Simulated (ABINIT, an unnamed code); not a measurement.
# Excitons of AlN (P6_3/mmc) on ever denser meshes, part 3 of 3

How far does the k mesh set the exciton binding of AlN (P6_3/mmc)?

ABINIT 10.8.3.22 (patched build) and the unnamed code; LDA and many-body steps on it, plane waves. Known limits of the many-body steps: not at the basis limit; coarse k mesh; bindings not settled in the k mesh.

So far. Step 9 (Dielectric constant by perturbation theory): The field response gives a mean ε∞ of 4.67, which the model screening below takes as its input. Step 11 (Empty states on the mesh, 3×3×4 mesh, 24 bands): On this mesh the gap is 4.117 eV.

## (12) Denser, shifted k mesh (3×3×4)

This step: Bethe-Salpeter equation on LDA with a scissors shift, plane waves, norm-conserving pseudopotentials.

run.abi reads:

```
acell 3*1.0 Angstrom
rprim 
  3.312115741816 -0.000000000004 0.000000000000
  -1.656057870905 2.868376372688 0.000000000000
  0.000000000000 0.000000000000 4.187563000000
ntypat 2
znucl 13 7
natom 4
typat 1 1 2 2
xred 
  0.333333333333 0.666666666667 0.750000000000
  0.666666666667 0.333333333333 0.250000000000
  0.333333333333 0.666666666667 0.250000000000
  0.666666666667 0.333333333333 0.750000000000
pp_dirpath "pseudos"
pseudos "Al.upf, N.upf"
ecut 36
ngkpt 3 3 4
nshiftk 1
shiftk 0.11 0.21 0.31
kptopt 3
chksymbreak 0
istwfk *1
occopt 1
irdwfk 1
optdriver 99
bs_calctype 1
mbpt_sciss 1.135 eV
bs_loband 3
nband 13
bs_exchange_term 1
bs_coulomb_term 21
bs_coupling 0
bs_algorithm 2
bs_freq_mesh 0 11 0.1 eV
zcut 0.15 eV
ecuteps 3
ecutwfn 18
inclvkb 2
mdf_epsinf 4.66
irdden 1
bs_haydock_niter 300
bs_haydock_tol -0.02 0
indata_prefix "in"
outdata_prefix "out"
tmpdata_prefix "tmp"
```

Command:

```bash
$ abinit run.abi > log
```

Numbers of over 12 decimals in the logs are rounded to 6 here.

What it wrote:

```text
.Version 10.8.3.22 of ABINIT. v10.8.2 released Aug 2026.

 Symmetries : space group P6_3/m m c (#194); Bravais hP (primitive hexag.)
[... echo of the input left out ...]
== DATASET  1 ==================================================================
-   mpi_nproc: 1, omp_nthreads: -1 (-1 if OMP is not activated)

--- !DatasetInfo
iteration_state: {dtset: 1, }
dimensions: {natom: 4, nkpt: 36, mband: 13, nsppol: 1, nspinor: 1, nspden: 1, mpw: 992, }
cutoff_energies: {ecut:  18.0, pawecutdg:  -1.0, }
[...]
0.1000   4.3316   0.0016   3.9292   0.0010   4.5028   0.0018
   0.2000   4.3332   0.0032   3.9302   0.0021   4.5046   0.0037
[...]
0.8000   4.3656   0.0132   3.9511   0.0084   4.5420   0.0152
   0.9000   4.3749   0.0149   3.9570   0.0095   4.5528   0.0172

== END DATASET(S) ==============================================================
================================================================================

 -outvars: echo values of variables after computation  --------
           etotal      0.0000000000E+00
            nband          13
             nkpt          36
          spgroup         194
 [... the other variables as echoed above ...]

 Calculation completed.
```

Numbers from this step:

| Quantity | Value |
| --- | --- |
| direct gap of the transition levels | 5.253 eV |
| transitions in the window | 1080 |
| Coulomb term of one mesh cell | 0.7785 eV |

The ε₂ has structure finer than the step of the table below, so its rows give means over 0.25 eV, whole bins alone (the curve runs from 0 to 10.9 eV). Peaks (eV: height): BSE 4.600: 2.22, 6.300: 7.29, 7.500: 10.9, 8.500: 9.55; no electron-hole interaction 9.600: 11.7; Kohn-Sham, no shift 8.500: 11.6.

Mean over the three Cartesian directions of q; broadening 0.15 eV; transition window only. Limits: finite bands, cutoff and mesh; coarse k mesh; exciton not shown settled in the k mesh. Table of ε₂ by photon energy; means over each step:

```
photon energy (eV)      BSE  no electron-hole interaction  Kohn-Sham, no shift
              0.25  0.00468                        0.0026              0.00405
              0.50  0.00943                       0.00523              0.00814
              0.75   0.0143                       0.00792               0.0124
              1.00   0.0195                        0.0107               0.0168
              1.25   0.0250                        0.0136               0.0216
              1.50   0.0310                        0.0167               0.0268
              1.75   0.0377                        0.0200               0.0325
              2.00   0.0452                        0.0235               0.0391
              2.25   0.0539                        0.0274               0.0466
              2.50   0.0642                        0.0317               0.0558
              2.75   0.0766                        0.0366               0.0673
              3.00   0.0923                        0.0421               0.0827
              3.25    0.113                        0.0487                0.106
              3.50    0.142                        0.0565                0.148
              3.75    0.188                        0.0662                0.262
              4.00    0.279                        0.0789                0.700
              4.25    0.547                        0.0968                0.732
              4.50     1.54                         0.126                0.528
              4.75     1.43                         0.187                0.865
              5.00    0.973                         0.413                0.712
              5.25     1.73                         0.865                 1.02
              5.50     2.00                         0.555                 1.88
              5.75     4.05                         0.679                 3.23
              6.00     5.48                         0.845                 3.48
              6.25     6.74                         0.736                 3.83
              6.50     5.80                          1.44                 3.41
              6.75     6.31                          2.35                 3.21
              7.00     6.08                          3.67                 4.90
              7.25     7.25                          3.49                 6.06
              7.50     10.4                          3.84                 6.85
              7.75     9.61                          3.06                 7.23
              8.00     8.87                          3.90                 8.21
              8.25     8.32                          5.52                 10.0
              8.50     8.99                          6.52                 11.4
              8.75     7.73                          7.00                 9.79
              9.00     6.55                          7.63                 8.09
              9.25     5.51                          8.82                 6.52
              9.50     4.93                          11.0                 5.36
              9.75     4.27                          10.9                 5.04
             10.00     3.52                          8.87                 5.14
             10.25     3.07                          7.41                 4.58
             10.50     3.26                          5.94                 4.86
             10.75     3.47                          5.01                 6.05
```

## (13) Empty states on the mesh, 6×6×4 mesh, 24 bands

This step: DFT, LDA, plane waves, norm-conserving pseudopotentials.

run.abi, as its differences from that of step 12:

```diff
@@ -17,3 +17,3 @@
 ecut 36
-ngkpt 3 3 4
+ngkpt 6 6 4
 nshiftk 1
@@ -22,23 +22,10 @@
 chksymbreak 0
+iscf -2
+irdden 1
 istwfk *1
-occopt 1
-irdwfk 1
-optdriver 99
-bs_calctype 1
-mbpt_sciss 1.135 eV
-bs_loband 3
-nband 13
-bs_exchange_term 1
-bs_coulomb_term 21
-bs_coupling 0
-bs_algorithm 2
-bs_freq_mesh 0 11 0.1 eV
-zcut 0.15 eV
-ecuteps 3
-ecutwfn 18
-inclvkb 2
-mdf_epsinf 4.66
-irdden 1
-bs_haydock_niter 300
-bs_haydock_tol -0.02 0
+nband 24
+nbdbuf 4
+tolwfr 1e-09
+nstep 60
+prtvol 0
 indata_prefix "in"
```

Command:

```bash
$ abinit run.abi > log
```

What it wrote:

```text
.Version 10.8.3.22 of ABINIT. v10.8.2 released Aug 2026.

 Symmetries : space group P6_3/m m c (#194); Bravais hP (primitive hexag.)
[... echo of the input left out ...]
== DATASET  1 ==================================================================
-   mpi_nproc: 1, omp_nthreads: -1 (-1 if OMP is not activated)

--- !DatasetInfo
iteration_state: {dtset: 1, }
dimensions: {natom: 4, nkpt: 144, mband: 24, nsppol: 1, nspinor: 1, nspden: 1, mpw: 2803, }
cutoff_energies: {ecut:  36.0, pawecutdg:  -1.0, }
[...]
-0.33323   -0.20179    0.02679    0.15216    0.15410    0.21095    0.21548    0.26769
   0.40547    0.43770    0.56632    0.57254    0.66821    0.67679    0.69827    0.71317
   0.71541    0.74896    0.87712    0.87911    0.89767    0.95072    1.09781    1.11201
 prteigrs : prtvol=0 or 1, do not print more k-points.

== END DATASET(S) ==============================================================
================================================================================

 -outvars: echo values of variables after computation  --------
            nband          24
             nkpt         144
          spgroup         194
 [... the other variables as echoed above ...]

 Calculation completed.
```

Numbers from this step:

```
gap                                                           : 3.749 eV
k of the valence top                                          : 0.0183, 0.035, 0.0775
k of the conduction bottom                                    : 0.0183, 0.035, 0.0775
least direct gap                                              : 3.749 eV
k points computed                                             : 144
lowest point of the top converged band, above the valence top : 16.64 eV
```

On this mesh the gap is 3.749 eV.

## (14) Denser, shifted k mesh (6×6×4)

This step: Bethe-Salpeter equation on LDA with a scissors shift, plane waves, norm-conserving pseudopotentials.

run.abi, as its differences from that of step 13:

```diff
@@ -22,10 +22,23 @@
 chksymbreak 0
-iscf -2
+istwfk *1
+occopt 1
+irdwfk 1
+optdriver 99
+bs_calctype 1
+mbpt_sciss 1.135 eV
+bs_loband 3
+nband 13
+bs_exchange_term 1
+bs_coulomb_term 21
+bs_coupling 0
+bs_algorithm 2
+bs_freq_mesh 0 11 0.1 eV
+zcut 0.15 eV
+ecuteps 3
+ecutwfn 18
+inclvkb 2
+mdf_epsinf 4.66
 irdden 1
-istwfk *1
-nband 24
-nbdbuf 4
-tolwfr 1e-09
-nstep 60
-prtvol 0
+bs_haydock_niter 300
+bs_haydock_tol -0.02 0
 indata_prefix "in"
```

Command:

```bash
$ abinit run.abi > log
```

What it wrote:

```text
.Version 10.8.3.22 of ABINIT. v10.8.2 released Aug 2026.

 Symmetries : space group P6_3/m m c (#194); Bravais hP (primitive hexag.)
[... echo of the input left out ...]
== DATASET  1 ==================================================================
-   mpi_nproc: 1, omp_nthreads: -1 (-1 if OMP is not activated)

--- !DatasetInfo
iteration_state: {dtset: 1, }
dimensions: {natom: 4, nkpt: 144, mband: 13, nsppol: 1, nspinor: 1, nspden: 1, mpw: 993, }
cutoff_energies: {ecut:  18.0, pawecutdg:  -1.0, }
[...]
0.1000   4.2983   0.0016   3.9027   0.0010   4.4902   0.0018
   0.2000   4.2999   0.0031   3.9037   0.0020   4.4920   0.0037
[...]
0.8000   4.3313   0.0127   3.9240   0.0082   4.5291   0.0151
   0.9000   4.3403   0.0144   3.9298   0.0093   4.5398   0.0171

== END DATASET(S) ==============================================================
================================================================================

 -outvars: echo values of variables after computation  --------
           etotal      0.0000000000E+00
            nband          13
             nkpt         144
          spgroup         194
 [... the other variables as echoed above ...]

 Calculation completed.
```

This step gave:

```yaml
direct_gap_of_the_transition_levels: 4.884 eV
transitions_in_the_window: 4320
coulomb_term_of_one_mesh_cell: 0.4904 eV
```

## (15) Negative scissors

run.abi, as its differences from that of step 14:

```diff
@@ -17,6 +17,6 @@
 ecut 36
-ngkpt 6 6 4
+ngkpt 3 3 2
 nshiftk 1
-shiftk 0.11 0.21 0.31
-kptopt 3
+shiftk 0 0 0
+kptopt 1
 chksymbreak 0
@@ -27,18 +27,15 @@
 bs_calctype 1
-mbpt_sciss 1.135 eV
-bs_loband 3
-nband 13
+mbpt_sciss -3.0 eV
+bs_loband 6
+nband 10
 bs_exchange_term 1
-bs_coulomb_term 21
+bs_coulomb_term 11
 bs_coupling 0
-bs_algorithm 2
-bs_freq_mesh 0 11 0.1 eV
+bs_algorithm 1
+bs_freq_mesh 0 3 0.05 eV
 zcut 0.15 eV
-ecuteps 3
+ecuteps 3.6
 ecutwfn 18
 inclvkb 2
-mdf_epsinf 4.66
-irdden 1
-bs_haydock_niter 300
-bs_haydock_tol -0.02 0
+irdscr 1
 indata_prefix "in"
```

Command:

```bash
$ abinit run.abi > log
```

What it wrote:

```text
.Version 10.8.3.22 of ABINIT. v10.8.2 released Aug 2026.

 Symmetries : space group P6_3/m m c (#194); Bravais hP (primitive hexag.)
[... echo of the input left out ...]
== DATASET  1 ==================================================================
-   mpi_nproc: 1, omp_nthreads: -1 (-1 if OMP is not activated)

--- !DatasetInfo
iteration_state: {dtset: 1, }
dimensions: {natom: 4, nkpt: 6, mband: 10, nsppol: 1, nspinor: 1, nspden: 1, mpw: 996, }
cutoff_energies: {ecut:  18.0, pawecutdg:  -1.0, }
electrons: {nelect:   1.60000000E+01, charge:   0.00000000E+00, occopt:   1.00000000E+00, tsmear:   1.00000000E-02, }

 Exciton: Calculation of dielectric properties by solving the Bethe-Salpeter equation
 in frequency domain and reciprocal space on a transitions basis set.
 Based on a program developed by L. Reining, V. Olevano, F. Sottile,
 S. Albrecht, and G. Onida. Incorporated in ABINIT by M. Giantomassi.

.Using double precision arithmetic ; gwpc =  8

[... cell and pseudopotentials left out ...]
--------------------------------------------------------------------------------

 ==== K-mesh for the wavefunctions ====
 Number of points in the irreducible wedge :     6
[... list of points left out ...]
 Together with 24 symmetry operations and time-reversal symmetry
 yields    18 points in the full Brillouin Zone.

 ==== Q-mesh for the screening function ====
 Number of points in the irreducible wedge :     6
[... list of points left out ...]
 Together with 24 symmetry operations and time-reversal symmetry
 yields    18 points in the full Brillouin Zone.

 vcoul_init : cutoff-mode = AUXILIARY_FUNCTION
 q-points for optical limit:   1
     1)      0.000010    0.000020    0.000030
 setmesh: FFT mesh size selected  =    15x   15x   24
[...]
q = ( -0.000000  0.862691  0.000000) [r.l.u.]
 q = (  0.000000  0.000000  1.259448) [r.l.u.]
 Number of electrons calculated from density =   15.9902; Expected =   16.0000
 average of density, n =  0.059560
 r_s =    1.5885
 omega_plasma =   23.5414 [eV]

. Writing resonant excitonic Hamiltonian on file out_BSR; file size=   0.00 [Gb].
 Direct diagonalization of the resonant excitonic Hamiltonian, Matrix size= 108
. Using LAPACK sequential version.
 Excitonic eigenvalues in eV up to n=   32
  -0.52714   0.46901   1.05312   1.05478   1.68065   1.68341   1.68412   1.95810
   1.95838   1.97198   2.05099   2.05202   2.09725   2.10471   2.27568   2.27825
   2.32846   2.32996   2.89341   2.89389   2.91278   2.91762   2.93675   2.95314
   2.96375   2.98863   3.01025   3.02613   3.03256   3.04247   3.04378   3.06089

 First excitonic eigenvalue=   -0.53 [eV]
 Last  excitonic eigenvalue=    8.32 [eV]

 GW  direct gap       0.30  0.00 [eV]
 EXC direct gap       0.47  0.00 [eV]
 EXC binding energy  -0.17  0.00 [eV]

 Excitonic eigenvalues up to the GW energy gap [eV]

 Macroscopic dielectric function:
 omega [eV] <KS_RPA_nlf>  <GW_RPA_nlf>  <BSE>
   0.0000   2.9262   0.0000   6.7003   0.0000   3.5039   0.0000
   0.0500   2.9264   0.0010   6.7118   0.3845   3.4967  -0.0716
   0.1000   2.9269   0.0019   6.7311   0.8302   3.4751  -0.1513
[...]
0.4000   2.9365   0.0078   3.1308   2.2192   3.3495  -1.7908
   0.4500   2.9393   0.0088   2.9849   1.5960   3.7976  -2.5195

 Writing KS-RPA macroscopic dielectric function without local fields to file: out_RPA_NLF_MDF
 Writing GW-RPA macroscopic dielectric function without local fields to file: out_GW_NLF_MDF
 Writing EXC Macroscopic dielectric function to file: out_EXC_MDF

== END DATASET(S) ==============================================================
================================================================================

 -outvars: echo values of variables after computation  --------
           etotal      0.0000000000E+00
            nband          10
             nkpt           6
          spgroup         194
 [... the other variables as echoed above ...]

 Calculation completed.
```

The run ended normally, though the input holds a fault or crude settings.

The fault put into this input: negative scissors.

## (16) The runs together

```
                                   run   mesh  transitions  broadening (eV)  direct gap (eV)  lowest state (eV)  binding (eV)  mesh cell's term (eV)  tallest peak (eV)  height
                              excitons  3×3×2          648             0.15            4.433              3.603         0.830                  0.933               8.00    20.3
            triplet (no exchange term)  3×3×2          144             0.15            4.433              3.530         0.903                  0.933                  -       -
                   beyond Tamm-Dancoff  3×3×2          144             0.15            4.433              3.610         0.823                  0.933                  -       -
RPA with local fields (no direct term)  3×3×2          648             0.15            4.433                  -             -                      -               9.70    20.0
                       model screening  3×3×2          648             0.15            4.433                  -             -                  0.981               8.00    20.8
        denser, shifted k mesh (3×3×4)  3×3×4         1080             0.15            5.253                  -             -                  0.779               7.50    10.9
        denser, shifted k mesh (6×6×4)  6×6×4         4320             0.15            4.884                  -             -                  0.490               8.00    9.43
```

## (17) Summary of results

```
excitons                               : lowest state 3.603 eV (not settled in the k mesh)
triplet (no exchange term)             : lowest state 3.530 eV (not settled in the k mesh)
beyond Tamm-Dancoff                    : lowest state 3.610 eV (not settled in the k mesh)
RPA with local fields (no direct term) : tallest peak 9.7 eV
model screening                        : tallest peak 8.0 eV
denser, shifted k mesh (3×3×4)         : tallest peak 7.5 eV
denser, shifted k mesh (6×6×4)         : tallest peak 8.0 eV
```

On the 3×3×2 mesh the lowest exciton lies at 3.603 eV, 0.830 eV below the direct gap; one cell of the mesh carries a screened Coulomb term of 0.93 eV by a cubic estimate, rough for this lattice, so this binding is not shown settled. Triplet (no exchange term), against «excitons (3×3×2)»: the lowest state moves by −0.073 eV (keys changed: bs_loband, nband, bs_exchange_term and bs_freq_mesh). Triplets are dark. Beyond Tamm-Dancoff, against «excitons (3×3×2)»: the lowest state moves by +0.007 eV (keys changed: bs_loband, nband, bs_coupling and bs_freq_mesh). RPA with local fields (no direct term), against «excitons (3×3×2)»: the tallest peak goes from 8.00 eV to 9.70 eV (keys changed: bs_coulomb_term, bs_algorithm, bs_haydock_niter and bs_haydock_tol). Model screening, against «excitons (3×3×2)»: the tallest peak stays (keys changed: bs_coulomb_term, bs_algorithm, irdscr, mdf_epsinf, irdden, bs_haydock_niter and bs_haydock_tol). Denser, shifted k mesh (3×3×4), against «model screening (3×3×2)»: the tallest peak goes from 8.00 eV to 7.50 eV (keys changed: ngkpt, shiftk, kptopt, nband, bs_freq_mesh, ecuteps and the band window). Denser, shifted k mesh (6×6×4), against «denser, shifted k mesh (3×3×4)»: the tallest peak goes from 7.50 eV to 8.00 eV (keys changed: ngkpt). For «beyond Tamm-Dancoff» the program prints the energy to 0.01 eV alone, so further digits and smaller shifts mean nothing. A rigid shift treats all transitions alike. In the G0W0 table the openings from the upper filled bands to the empty bands at the same k run from +1.14 to +1.44 eV (median +1.36), where the shift is +1.14 eV, so peaks stand off by such differences. Lines within a few meV of each other can be one level split by numerical noise, or distinct levels. Screening is static and electronic alone, and only transitions inside the band window count. The 3×3×2 mesh is coarse for this cell, which bears on the long-range parts of exchange and screening.

[Paths, hosts, dates, memory and timing lines, banners, echoed tables and standing remarks are left out of the program output.]

[Logs are printed without paths, hosts, clocks, repeated set-up lines and the standing remarks that a program may print on its own settings, such as how far it seeks lower states.]

[Runs of the session that timed out or met a known fault of the program may be left out.]

[Hosts, paths, dates, database ids (printed as entryN), source tags and the programs' standing remarks are cut or masked in the printed files.]

[G0W0 gaps are taken among the corrected bands and points alone; a level outside them can change the order at an edge.]

[Where the unnamed code stands beside ABINIT at settings called matched, ABINIT's density can come from a denser mesh and the files from another edition; pairs whose starting gaps differed by over 0.03 eV were left out, so agreement reads better than it is.]
